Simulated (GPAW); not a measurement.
**Optical response of BaO**

Aim: the dielectric function of BaO, and the optical constants that follow from it. The cell comes from an older database entry, whose edges can differ from later determinations, mostly by under a per cent.

Calculated with GPAW 26.7.0; DFT, PBE, plane-wave PAW (GPAW data sets), scalar-relativistic, RPA, optical limit.

The database entry behind the starting cell differs from later determinations by our own check (about 0.7 % short), so it need not match the best structure at ambient conditions.

## Step 1: Starting point

It takes space group Fm-3m (No. 225, cubic). Conventional cell: a = 5.500 Å, b = 5.500 Å, c = 5.500 Å, α = 90.00°, β = 90.00°, γ = 90.00°. Nearest to Ba lie 6 O at 2.75 Å. Nearest to O lie 6 Ba at 2.75 Å. Farther neighbours and most contacts between anions are not listed.

As a file:

```
Ba O
1.0
     0.00000    2.75000    2.75000
     2.75000    0.00000    2.75000
     2.75000    2.75000    0.00000
Ba O
1 1
Cartesian
  0.0000 0.0000 0.0000
  2.7500 2.7500 2.7500
```

## Step 2: Ground state

First the ground state: is it a metal or has it a gap?

This step: DFT, PBE, plane-wave PAW (GPAW data sets), scalar-relativistic, ground state (GPAW 26.7.0).

The input, gs.py:

```python
from ase import Atoms
from ase.dft.bandgap import bandgap
from gpaw import GPAW, PW, FermiDirac

atoms = Atoms(['Ba', 'O'],
              cell=[[0.000000000000, 2.750000000000, 2.750000000000],
                    [2.750000000000, 0.000000000000, 2.750000000000],
                    [2.750000000000, 2.750000000000, 0.000000000000]],
              scaled_positions=[[0.000000000000, 0.000000000000, 0.000000000000],
                                [0.500000000000, 0.500000000000, 0.500000000000]],
              pbc=[True, True, True])
atoms.calc = GPAW(mode=PW(500), xc='PBE', kpts={'size': (7, 7, 7), 'gamma': True},
                  occupations=FermiDirac(0.05), maxiter=150, txt='gs.txt')
print('energy (eV)', atoms.get_potential_energy())
print('Fermi level (eV)', atoms.calc.get_fermi_level())
print('valence electrons', atoms.calc.get_number_of_electrons())
print('gap (eV)', bandgap(atoms.calc, output=None)[0])
print('direct gap (eV)', bandgap(atoms.calc, direct=True, output=None)[0])
atoms.calc.write('gs.gpw')
```

Launch:

```console
$ OMP_NUM_THREADS=1 python gs.py
```

Numbers of over 12 decimals in the logs are rounded to 6 here.

What it wrote:

```text
__  _  _
 | _ |_)|_||  |
 |__||  | ||/\| - 26.7.0

Versions:
  Python: 3.12.14
  ASE:    3.29.0
  Numpy:  2.5.5
  Scipy:  1.18.1
  Libxc:  7.0.0

Input parameters:
  mode=PW(ecut=500.0),
  kpts=MonkhorstPack(size=(7, 7, 7), gamma=True),
  maxiter=150,
  occupations=Occupations(name='fermi-dirac', width=0.05, fixmagmom=False),
  xc=XC(name='PBE')

Diagonalizing LCAO Hamiltonian
Converting LCAO to pw mode

                O

       Ba

Atoms  # Å, Bohr magnetons
|   | symbol |        x |        y |        z |    initial magnetic moments |
| 0 |     Ba | 0.000000 | 0.000000 | 0.000000 | ( 0.0000,  0.0000,  0.0000) |
| 1 |      O | 2.750000 | 2.750000 | 2.750000 | ( 0.0000,  0.0000,  0.0000) |

Unit cell  # Å
| periodic |        x |        y |        z |  lengths |    angles |
|      yes | 0.000000 | 2.750000 | 2.750000 | 3.889087 | 60.000000 |
|      yes | 2.750000 | 0.000000 | 2.750000 | 3.889087 | 60.000000 |
|      yes | 2.750000 | 2.750000 | 0.000000 | 3.889087 | 60.000000 |

Number of symmetries: 48
Symmetry operations  # r_c * U_cc + t_c -> r_c
|    | kind |            matrix            |
|  0 |  σ   |  1, 0, 0,  1, 0,-1,  1,-1, 0 |
|  1 |  C2  |  1, 0, 0,  1,-1, 0,  1, 0,-1 |
|  2 |  E   |  1, 0, 0,  0, 1, 0,  0, 0, 1 |
|  3 |  σ   |  1, 0, 0,  0, 0, 1,  0, 1, 0 |
|  4 |  C4  |  1, 0,-1,  1, 0, 0,  1,-1, 0 |
|  5 |  S6  |  1, 0,-1,  1,-1, 0,  1, 0, 0 |
|  6 |  σ   |  1, 0,-1,  0, 1,-1,  0, 0,-1 |
|  7 |  C3  |  1, 0,-1,  0, 0,-1,  0, 1,-1 |
|  8 |  S6  |  1,-1, 0,  1, 0, 0,  1, 0,-1 |
|  9 |  C4  |  1,-1, 0,  1, 0,-1,  1, 0, 0 |
| 10 |  C3  |  1,-1, 0,  0,-1, 1,  0,-1, 0 |
| 11 |  σ   |  1,-1, 0,  0,-1, 0,  0,-1, 1 |
| 12 |  σ   |  0, 1, 0,  1, 0, 0,  0, 0, 1 |
| 13 |  C4  |  0, 1, 0,  0, 1,-1, -1, 1, 0 |
| 14 |  C3  |  0, 1, 0,  0, 0, 1,  1, 0, 0 |
| 15 |  S6  |  0, 1, 0, -1, 1, 0,  0, 1,-1 |
| 16 |  C2  |  0, 1,-1,  1, 0,-1,  0, 0,-1 |
| 17 |  σ   |  0, 1,-1,  0, 1, 0, -1, 1, 0 |
| 18 |  S4  |  0, 1,-1,  0, 0,-1,  1, 0,-1 |
| 19 |  C4  |  0, 1,-1, -1, 1, 0,  0, 1, 0 |
| 20 |  C3  |  0, 0, 1,  1, 0, 0,  0, 1, 0 |
| 21 |  σ   |  0, 0, 1,  0, 1, 0,  1, 0, 0 |
| 22 |  S6  |  0, 0, 1,  0,-1, 1, -1, 0, 1 |
| 23 |  C4  |  0, 0, 1, -1, 0, 1,  0,-1, 1 |
| 24 |  S4  |  0, 0,-1,  1, 0,-1,  0, 1,-1 |
| 25 |  C3  |  0, 0,-1,  0, 1,-1,  1, 0,-1 |
| 26 |  C2  |  0, 0,-1,  0,-1, 0, -1, 0, 0 |
| 27 |  S6  |  0, 0,-1, -1, 0, 0,  0,-1, 0 |
| 28 |  S4  |  0,-1, 1,  1,-1, 0,  0,-1, 0 |
| 29 |  C4  |  0,-1, 1,  0, 0, 1, -1, 0, 1 |
| 30 |  C2  |  0,-1, 1,  0,-1, 0,  1,-1, 0 |
| 31 |  σ   |  0,-1, 1, -1, 0, 1,  0, 0, 1 |
| 32 |  C3  |  0,-1, 0,  1,-1, 0,  0,-1, 1 |
| 33 |  S6  |  0,-1, 0,  0, 0,-1, -1, 0, 0 |
| 34 |  S4  |  0,-1, 0,  0,-1, 1,  1,-1, 0 |
| 35 |  C2  |  0,-1, 0, -1, 0, 0,  0, 0,-1 |
| 36 |  C2  | -1, 1, 0,  0, 1, 0,  0, 1,-1 |
| 37 |  S6  | -1, 1, 0,  0, 1,-1,  0, 1, 0 |
| 38 |  S4  | -1, 1, 0, -1, 0, 1, -1, 0, 0 |
| 39 |  C3  | -1, 1, 0, -1, 0, 0, -1, 0, 1 |
| 40 |  S6  | -1, 0, 1,  0, 0, 1,  0,-1, 1 |
| 41 |  C2  | -1, 0, 1,  0,-1, 1,  0, 0, 1 |
| 42 |  C3  | -1, 0, 1, -1, 1, 0, -1, 0, 0 |
| 43 |  S4  | -1, 0, 1, -1, 0, 0, -1, 1, 0 |
| 44 |  C2  | -1, 0, 0,  0, 0,-1,  0,-1, 0 |
| 45 |  i   | -1, 0, 0,  0,-1, 0,  0, 0,-1 |
| 46 |  σ   | -1, 0, 0, -1, 1, 0, -1, 0, 1 |
| 47 |  C2  | -1, 0, 0, -1, 0, 1, -1, 1, 0 |

BZ-sampling:
  Number of BZ points: 343
  Number of IBZ points: 20

  Monkhorst-Pack size: [7, 7, 7]
  Monkhorst-Pack shift: [0, 0, 0]

K-points  # in reciprocal-cell coordinates
|     |                                coordinates |     weight |
|   0 | (  0.00000000,   0.00000000,   0.00000000) | 0.00291545 |
|   1 | (  0.14285714,   0.14285714,   0.00000000) | 0.01749271 |
|   2 | (  0.14285714,   0.14285714,   0.14285714) | 0.02332362 |
|   3 | (  0.28571429,   0.14285714,   0.14285714) | 0.03498542 |
|   4 | (  0.28571429,   0.28571429,   0.00000000) | 0.01749271 |
|   5 | (  0.28571429,   0.28571429,   0.14285714) | 0.06997085 |
|   6 | (  0.28571429,   0.28571429,   0.28571429) | 0.02332362 |
|   7 | (  0.42857143,  -0.28571429,  -0.28571429) | 0.03498542 |
|   8 | (  0.42857143,   0.28571429,  -0.42857143) | 0.13994169 |
|   9 | (  0.42857143,   0.28571429,  -0.28571429) | 0.06997085 |
| ... |                                            |            |
|  19 | (  0.42857143,   0.42857143,   0.42857143) | 0.02332362 |

Plane wave coefficients: 1067
Cutoff: 500.0 eV

Spin-components: 1 (collinear spins)
Bands:           9
Projectors:      11
Spin-degeneracy: 2
Datatype:        complex128

Parallelization:
  kpt:    1
  domain: 1
  band:   1

Density:
  Valence electrons: 16.0
  Components: 1
  Grid points: [21 21 21]
  Charge: 0.0  # |e|

Potential:
  Grid points: [21 21 21]

species:
  Ba:
    name:    Barium
    id:
    Z:       56.0
    valence: 10
    core:    46
    charge:  0.0  # [|e|]
    compensation charges:
      type: gauss
      rc: 0.37  # [Å]
      lmax: 2
    cutoffs:
      filter: 2.06  # [Å]
      core: 2.33  # [Å]
    projectors
    | kind |    occ | energy [eV] | rcut [Å] |
    |   5s |  2.000 |     -33.644 |    1.164 |
    |   6s |  2.000 |      -3.229 |    1.164 |
    |   5p |  6.000 |     -18.744 |    1.164 |
    |    p |        |       0.000 |    1.164 |
    |    d |        |       0.000 |    1.164 |
    |    d |        |      27.211 |    1.164 |

    Using partial waves for Ba as LCAO basis

  O:
    name:    Oxygen
    id:
    Z:       8.0
    valence: 6
    core:    2
    charge:  0.0  # [|e|]
    compensation charges:
      type: gauss
      rc: 0.21  # [Å]
      lmax: 2
    cutoffs:
      filter: 1.17  # [Å]
      core: 0.83  # [Å]
    projectors
    | kind |    occ | energy [eV] | rcut [Å] |
    |   2s |  2.000 |     -23.961 |    0.688 |
    |   2p |  4.000 |      -9.029 |    0.598 |
    |    s |        |       3.251 |    0.688 |
    |    p |        |      18.182 |    0.598 |
    |    d |        |       0.000 |    0.619 |

    Using partial waves for O as LCAO basis

Reference energy: -223318.694812  # eV

eigensolver:
  PPCG
  Converge bands: occupied
  niter=2

density mixing:
  MSR1-Mixer
  Pratt-step length: 0.05
  Maximum mixing coefficient: 0.75
  Old densities: 10
  SVD Regularization: 0.005
  Good broyden scale: 1.0
  Trust region scale: 1.0
  Backstep threshold: 4.0
  History deletion threshold: 6.0
  Fourier metric: weight=20.0, sigma=0.015

occupation numbers:
  Fermi-Dirac:
    width: 0.0500  # eV

poisson solver:
  ecut: 4000.0  # eV

xc functional:
  name: PBE with 2 nearest neighbor stencil

convergence criteria:
- Maximum [total energy] change in last 3 cyles: 0.0005 eV / valence electron
- Maximum integral of absolute [dens]ity change: 0.0001 electrons / valence electron
- Maximum integral of absolute [eigenst]ate change: 4e-08 eV^2 / valence electron
maximum number of iterations: 150

SCF iterations
|iter     |      energy | eigst |  dens |
|iter:   1||  -13.320432 | +0.15 |       |
|iter:   2||  -12.780873 | -1.43 | -0.89 |
|iter:   3||  -11.592510 | -0.62 | -0.95 |
|iter:   4||  -11.564909 | -1.58 | -1.38 |
|iter:   5||  -11.569315 | -2.87 | -1.64 |
|iter:   6||  -11.570995c| -3.68 | -2.35 |
|iter:   7||  -11.571040c| -4.99 | -2.93 |
|iter:   8||  -11.571045c| -5.91 | -3.54 |
|iter:   9||  -11.571044c| -6.65 | -4.19c|
|iter:  10||  -11.571045c| -7.79c| -4.94c|

Converged in 10 steps
SCF loop duration: 5.264 s (0.526 s/step)
Energy contributions relative to reference atoms: (reference = -223318.694812)

Energy contributions:
  Kinetic:          13.977892
  Coulomb:         -10.721915
  Zero:             -0.025668
  External:          0.000000
  Xc:              -14.801354
  Entropy:          -0.000000
  Spinorbit:         0.000000
  ----------------------------
  Free energy:     -11.571045
  Extrapolated:    -11.571045

dipole moment: (-33.283636, -33.283636, -33.283636)  # |e|*Ang

Fermi level: 8.429
Eigenvalues  # (at kpt = [0.000, 0.000, 0.000])
| band index |      eig [eV] | occ [0-2] |
|          0 |       -18.486 |     2.000 |
|          1 |        -7.725 |     2.000 |
|          2 |        -2.988 |     2.000 |
|          3 |        -2.988 |     2.000 |
|          4 |        -2.988 |     2.000 |
|          5 |         6.958 |     2.000 |
|          6 |         6.959 |     2.000 |
|          7 |         6.959 |     2.000 |
|          8 |        11.036 |     0.000 |

Gap: 2.067 eV
Transition (v -> c):
  (s=0, k=15, n=7, [0.43, 0.43, -0.14]) -> (s=0, k=16, n=8, [0.43, 0.43, 0.00])
Direct/indirect transitions are different
Direct gap: 2.231 eV
Transition at: (s=0, k=16, n=7, [0.43, 0.43, 0.00])

--- standard output ---
energy (eV) -11.571045
Fermi level (eV) 8.429434
valence electrons 16.0
gap (eV) 2.067200
direct gap (eV) 2.231310
```

Run time: 6.9 s. Hardware: 1 thread of Arm Neoverse V1, shared host; peak memory 0.13 GiB.

This step gave:

```
energy                 : -11.57 eV
Fermi energy           : 8.429 eV
gap on the k-mesh      : 2.067 eV
direct gap on the mesh : 2.231 eV
electrons              : 16
```

There is a gap, 2.07 eV on this mesh (points off the mesh can give less), so no carriers' term is needed.

## Step 3: Bands for the response

At the fixed density, many empty bands are solved on the mesh of the response, since the spectrum sums over them.

This step: DFT, PBE, plane-wave PAW (GPAW data sets), scalar-relativistic, bands at fixed density (GPAW 26.7.0).

The input, nscf.py:

```python
from ase.dft.bandgap import bandgap
from gpaw import GPAW, FermiDirac

calc = GPAW('gs.gpw').fixed_density(kpts={'size': (11, 11, 11), 'gamma': True}, nbands=36, convergence={'bands': 30},
                                    occupations=FermiDirac(0.001), txt='nscf.txt')
print('gap (eV)', bandgap(calc, output=None)[0])
print('direct gap (eV)', bandgap(calc, direct=True, output=None)[0])
print('top band over the Fermi level (eV)', min(calc.get_eigenvalues(kpt=k)[29] for k in range(len(calc.get_ibz_k_points()))) - calc.get_fermi_level())
calc.write('full.gpw', mode='all')
```

Launch:

```console
$ OMP_NUM_THREADS=1 python nscf.py
```

What it wrote:

```text
Diagonalizing LCAO Hamiltonian
Converting LCAO to pw mode
convergence criteria:
- Maximum integral of absolute [eigenst]ate change: 4e-08 eV^2 / valence electron
maximum number of iterations: 150

SCF iterations
|iter     |      energy | eigst |  dens |
|iter:   1||             | +3.43 |       |
|iter:   2||             | +1.94 |       |
|iter:   3||             | +0.21 |       |
|iter:   4||             | -0.87 |       |
|iter:   5||             | -2.17 |       |
|iter:   6||             | -3.14 |       |
|iter:   7||             | -4.32 |       |
|iter:   8||             | -5.41 |       |
|iter:   9||             | -6.54 |       |
|iter:  10||             | -7.22 |       |
|iter:  11||             | -7.73c|       |
SCF steps: 11
  __  _  _
 | _ |_)|_||  |
 |__||  | ||/\| - 26.7.0

Versions:
  Python: 3.12.14
  ASE:    3.29.0
  Numpy:  2.5.5
  Scipy:  1.18.1
  Libxc:  7.0.0

Input parameters:
  mode=PW(ecut=500.0),
  convergence={'bands': 30},
  gpts=array([21, 21, 21]),
  kpts=MonkhorstPack(size=(11, 11, 11), gamma=True),
  maxiter=150,
  nbands=36,
  occupations=Occupations(name='fermi-dirac', width=0.001, fixmagmom=False),
  parallel={},
  xc=XC(name='PBE')

--- standard output ---
gap (eV) 1.979294
direct gap (eV) 2.067425
top band over the Fermi level (eV) 27.114595
```

The job ended after 52 s (1 thread; peak memory 0.18 GiB).

Read-outs, printed or worked out from the files:

| Item | Value |
| --- | --- |
| gap on the k-mesh | 1.979 eV |
| direct gap on the mesh | 2.067 eV |

## Step 4: Dielectric function, RPA

Transitions between filled and empty bands, summed over the zone, give the optical response, so mesh, band count and broadening shape it.

The induced potential is part of this response.

This step: DFT, PBE, plane-wave PAW (GPAW data sets), scalar-relativistic, RPA, optical limit (GPAW 26.7.0).

The input, df.py:

```python
from gpaw.response.df import DielectricFunction

df = DielectricFunction('full.gpw', frequencies={'type': 'nonlinear', 'domega0': 0.03, 'omega2': 8},
                        ecut=50,
                        eta=0.15,
                        nbands=30,
                        txt='df.txt')
for direction in ['x', 'z']:
    df.get_dielectric_function(xc='RPA', direction=direction, filename=f'df_{direction}.csv')
```

Launch:

```console
$ OMP_NUM_THREADS=1 python df.py
```

What it wrote:

```text
Using integrator: PointIntegrator
NonLinearFrequencyDescriptor(from 0.000 to 59.487 eV, 487 points)
Nonperiodic BCs:  [False False False]
Using integrator: PointIntegrator
NonLinearFrequencyDescriptor(from 0.000 to 59.487 eV, 487 points)
Nonperiodic BCs:  [False False False]

Calculating chi0 body with:
    Ground state adapter containing:
    Number of spins: 1
    Number of kpoints: 1331
    Number of irreducible kpoints: 56
    Number of completely occupied states: 8
    Number of partially occupied states: 8

    Linear response parametrization:
    q_c: [0.0, 0.0, 0.0]
    Number of frequency points: 487
    Planewave cutoff: 50.0
    Number of bands: 30
    Number of planewaves: 27
    Broadening (eta): 0.15

Integrating chi0 body.

Symmetries of q_c:
    Direct symmetries (Uq -> q): 48
    Indirect symmetries (TUq -> q): 0
In total 48 allowed symmetries.

56 groups of equivalent kpoints. 95.792637% reduction.

Integral kind: spectral function

Calculating chi0 optical extensions with:
    Ground state adapter containing:
    Number of spins: 1
    Number of kpoints: 1331
    Number of irreducible kpoints: 56
    Number of completely occupied states: 8
    Number of partially occupied states: 8

    Linear response parametrization:
    Number of frequency points: 487
    Planewave cutoff: 50.0
    Number of bands: 30
    Number of planewaves: 27
    Broadening (eta): 0.15
Integrating chi0 head and wings.

Symmetries of q_c:
    Direct symmetries (Uq -> q): 48
    Indirect symmetries (TUq -> q): 0
In total 48 allowed symmetries.

56 groups of equivalent kpoints. 95.792637% reduction.

Integral kind: spectral function wings
```

Run time: 8.7 s. Hardware: 1 thread; peak memory 0.23 GiB.

Numbers from this step:

| Quantity | Value |
| --- | --- |
| electronic dielectric constant ε∞, mean over x, y and z (by symmetry where fewer were run) | 4.085 |
| main peak of Im epsilon, first axis | 7.608 eV |
| centre of weight of the strongest loss peak in the window | 10.91 eV |

[end of part 1 of 2]

[Machine, clock and banner lines and Python warnings are left out of the logs.]

[Logs are printed without paths, hosts, clocks, repeated set-up lines and the standing remarks that a program may print on its own settings, such as how far it seeks lower states.]

[Hosts, paths, dates, database ids (printed as entryN), source tags and the programs' standing remarks are cut or masked in the printed files.]
